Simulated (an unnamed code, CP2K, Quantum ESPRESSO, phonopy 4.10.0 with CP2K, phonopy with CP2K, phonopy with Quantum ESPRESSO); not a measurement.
# TiAl3 (Pm-3m): converging finite-displacement phonons, part 3 of 3

Which setting is enough for the force constants of TiAl3 (Pm-3m)?

Quantum ESPRESSO 7.5; DFT LDA, plane waves, GBRV ultrasoft pseudopotentials (first level; the others are named where they enter).

So far, highest optical zone-centre mode (no LO-TO term) (cm⁻¹): step 5 (force constants by phonopy, Quantum ESPRESSO LDA (own cell)) 359; step 10 (from forces to phonons, shift 0.001 Å, LDA, phonopy 4.10.0 with CP2K) 395; step 13 (from forces to phonons, shift 0.005 Å, LDA, phonopy 4.10.0 with CP2K) 395; step 16 (from forces to phonons, shift 0.05 Å, LDA, phonopy 4.10.0 with CP2K) 396; step 19 (from forces to phonons, shift 0.1 Å, LDA, phonopy 4.10.0 with CP2K) 396.

## 22. Force constants by phonopy, shift 0.2 Å

Level of this step: DFT LDA, Gaussian and plane waves, SZV-MOLOPT-SR-GTH basis, GTH pseudopotentials (phonopy 4.10.0 with CP2K).

phonons.py

```python
import numpy as np
import phonopy

ph = phonopy.load('phonopy_disp.yaml', produce_fc=False, is_nac=False)
f = np.load('forces.npy')
ph.forces = f - f.mean(axis=1, keepdims=True)
ph.produce_force_constants()
ph.symmetrize_force_constants()
ph.run_qpoints([[0, 0, 0]])
print('THz', np.round(ph.qpoints.frequencies[0], 3))
ph.set_irreps([0, 0, 0], degeneracy_tolerance=0.05)
ph.show_irreps()
```

Started as:

```
> python phonons.py
```

What it wrote:

```text
THz [-0.     0.     0.     7.527  7.527  7.527  7.922  7.922  7.922 12.007
 12.007 12.007]

-------------------------------
  Irreducible representations
-------------------------------
q-point: [0. 0. 0.]
Point group: m-3m
Point group at q-point: m-3m

Original rotation matrices:

     1         2         3         4         5         6
 --------  --------  --------  --------  --------  --------
  1  0  0  -1  0  0   0 -1  0   0  1  0  -1  0  0   1  0  0
  0  1  0   0 -1  0   1  0  0  -1  0  0   0 -1  0   0  1  0
  0  0  1   0  0 -1   0  0  1   0  0 -1   0  0  1   0  0 -1

     7         8         9        10        11        12
 --------  --------  --------  --------  --------  --------
[...]
13        14        15        16        17        18
 --------  --------  --------  --------  --------  --------
[...]
37        38        39        40        41        42
[...]
43        44        45        46        47        48
[...]
Transformation matrix:

 1.000  0.000  0.000
 0.000  1.000  0.000
 0.000  0.000  1.000
[...]
C4^2       sgh       C2        sgd       C3        S6
[...]
C2        sgd       C3        S6        C4        S4
[...]
C3        S6        C2        sgd       C3        S6
[...]
C4        S4        C3        S6        C4        S4
[...]
C3        S6        C2        sgd       C3        S6
 --------  --------  --------  --------  --------  --------
[...]
C2        sgd       C3        S6        C4        S4
 --------  --------  --------  --------  --------  --------
[...]
0  0 -1   0  0  1   0  0 -1   0  0  1   0  0 -1   0  0  1
  0 -1  0   0  1  0  -1  0  0   1  0  0   0  1  0   0 -1  0

Character table:

  1 (  -0.000): T1u
    ( 3,   0.0) ( 3, 180.0) ( 1,   0.0) ( 1, 180.0) ( 1, 180.0) ( 1,   0.0)
    ( 1,   0.0) ( 1, 180.0) ( 1, 180.0) ( 1,   0.0) ( 1, 180.0) ( 1,   0.0)
    ( 1, 180.0) ( 1,   0.0) ( 1, 180.0) ( 1,   0.0) ( 0,   0.0) ( 0,   0.0)
[...]
4 (   7.527): T1u
[...]
7 (   7.922): T2u
[...]
10 (  12.007): T1u
[...]
( 0,   0.0) ( 0,   0.0) ( 1, 180.0) ( 1,   0.0) ( 0,   0.0) ( 0,   0.0)
    ( 1, 180.0) ( 1,   0.0) ( 0,   0.0) ( 0,   0.0) ( 1,   0.0) ( 1, 180.0)
```

The highest optical mode goes from 359 cm⁻¹ in the first run to 401 cm⁻¹ in the same cell.

## 23. The two compared: Quantum ESPRESSO LDA GBRV ultrasoft 40 (own cell) and CP2K LDA SZV-MOLOPT-SR-GTH 800, shift 0.2 A

Numbers from this step:

```yaml
root_mean_square_difference: 27.62 cm⁻¹
largest_difference: 41.4 cm⁻¹
```

Optical modes, paired by symmetry label. Frequencies side by side, by row:

```tsv
q (reciprocal lattice)	mode	Quantum ESPRESSO LDA GBRV ultrasoft 40 (own cell) (cm⁻¹)	CP2K LDA SZV-MOLOPT-SR-GTH 800, shift 0.2 A (cm⁻¹)
0 0 0	4	266.6	251.1
0 0 0	5	266.6	251.1
0 0 0	6	266.6	251.1
0 0 0	7	282.5	264.3
0 0 0	8	282.5	264.3
0 0 0	9	282.5	264.3
0 0 0	10	359.1	400.5
0 0 0	11	359.1	400.5
0 0 0	12	359.1	400.5
```

The largest difference on the solved modes is 41.4 cm⁻¹, 12 % of the first level's highest frequency, on a mode that goes from 359 to 401 cm⁻¹.

## 24. All levels side by side

Results are set side by side.

Optical modes at the zone centre, no LO-TO term. Levels:

```tsv
level	volume (Å³/atom)	highest (cm⁻¹)	median (cm⁻¹)	lowest optical (cm⁻¹)	imaginary modes
Quantum ESPRESSO LDA GBRV ultrasoft 40 (own cell)	14.95	359.1	282.5	266.6	0
CP2K LDA SZV-MOLOPT-SR-GTH 800, shift 0.02 A	14.95	395.3	262.3	248	0
CP2K LDA SZV-MOLOPT-SR-GTH 800, shift 0.001 A	14.95	395.3	262.3	248	0
CP2K LDA SZV-MOLOPT-SR-GTH 800, shift 0.005 A	14.95	395.3	262.3	248	0
CP2K LDA SZV-MOLOPT-SR-GTH 800, shift 0.05 A	14.95	395.6	262.4	248.2	0
CP2K LDA SZV-MOLOPT-SR-GTH 800, shift 0.1 A	14.95	396.5	262.7	248.8	0
CP2K LDA SZV-MOLOPT-SR-GTH 800, shift 0.2 A	14.95	400.5	264.3	251.1	0
```

The highest mode spans 359.1 to 400.5 cm⁻¹ over the rows.

## 25. Outcome

```
space group after relaxation                                                       : Pm-3m
highest and lowest optical mode, Quantum ESPRESSO LDA GBRV ultrasoft 40 (own cell) : 359 and 267 cm⁻¹
highest and lowest optical mode, CP2K LDA SZV-MOLOPT-SR-GTH 800, shift 0.02 A      : 395 and 248 cm⁻¹
highest and lowest optical mode, CP2K LDA SZV-MOLOPT-SR-GTH 800, shift 0.001 A     : 395 and 248 cm⁻¹
highest and lowest optical mode, CP2K LDA SZV-MOLOPT-SR-GTH 800, shift 0.005 A     : 395 and 248 cm⁻¹
highest and lowest optical mode, CP2K LDA SZV-MOLOPT-SR-GTH 800, shift 0.05 A      : 396 and 248 cm⁻¹
highest and lowest optical mode, CP2K LDA SZV-MOLOPT-SR-GTH 800, shift 0.1 A       : 396 and 249 cm⁻¹
highest and lowest optical mode, CP2K LDA SZV-MOLOPT-SR-GTH 800, shift 0.2 A       : 400 and 251 cm⁻¹
highest optical zone-centre mode (no LO-TO term) (first level)                     : 359.1 cm⁻¹
```

What this shows: Beside shift 0.02 A, shift 0.001 A, shift 0.005 A, shift 0.05 A and shift 0.1 A hold all modes within the tolerance of 4 cm⁻¹, while shift 0.2 A moves one by 5.2 cm⁻¹. Against the plane-wave reference shift 0.02 A misses by 7.3 % of its highest frequency (root mean square), an offset that the series doesn't resolve (program, basis, potentials). With Quantum ESPRESSO LDA the optical modes of TiAl3 at the zone centre run from 267 to 359 cm⁻¹, so it is stable at Γ. No row of the table has an imaginary mode at the zone centre; other wavevectors were not solved. All members share one cell. Only the limit of small shifts gives harmonic frequencies; anharmonic terms grow as the square of the shift, soonest in soft modes. Linewidths and thermal expansion are left out. In a metal the frequencies hang on the k mesh and the smearing, most of all near Kohn anomalies. The runs are without spin polarisation, although the cell has an odd electron count or an open d or f shell, so a magnetic state was not tested. The unnamed code's run uses PAW files made for PBE under another functional. The structure comes from a database and need not be the phase that is stable at ambient conditions. The electrons are smeared by 0.0999611 eV in the forces, which acts like an electron temperature; in a metal or semimetal, modes can move by several per cent with it and with the k mesh.

Measured cost (LDA, TiAl3, 4 atoms), on 2 threads of Arm Neoverse V2, shared host:

| program | run | k-mesh | cutoff | basis | supercell | runs | wall time |
| --- | --- | --- | --- | --- | --- | --- | --- |
| unnamed code | SCF | 4×4×4 | 420 eV | – | – | 1 | 0.43 s |

[Host names and launcher messages were left out of these logs when they were recorded.]

[Logs are printed without paths, hosts, clocks, repeated set-up lines and the standing remarks that a program may print on its own settings, such as how far it seeks lower states.]

[Hosts, paths, dates, database ids (printed as entryN), source tags and the programs' standing remarks are cut or masked in the printed files.]
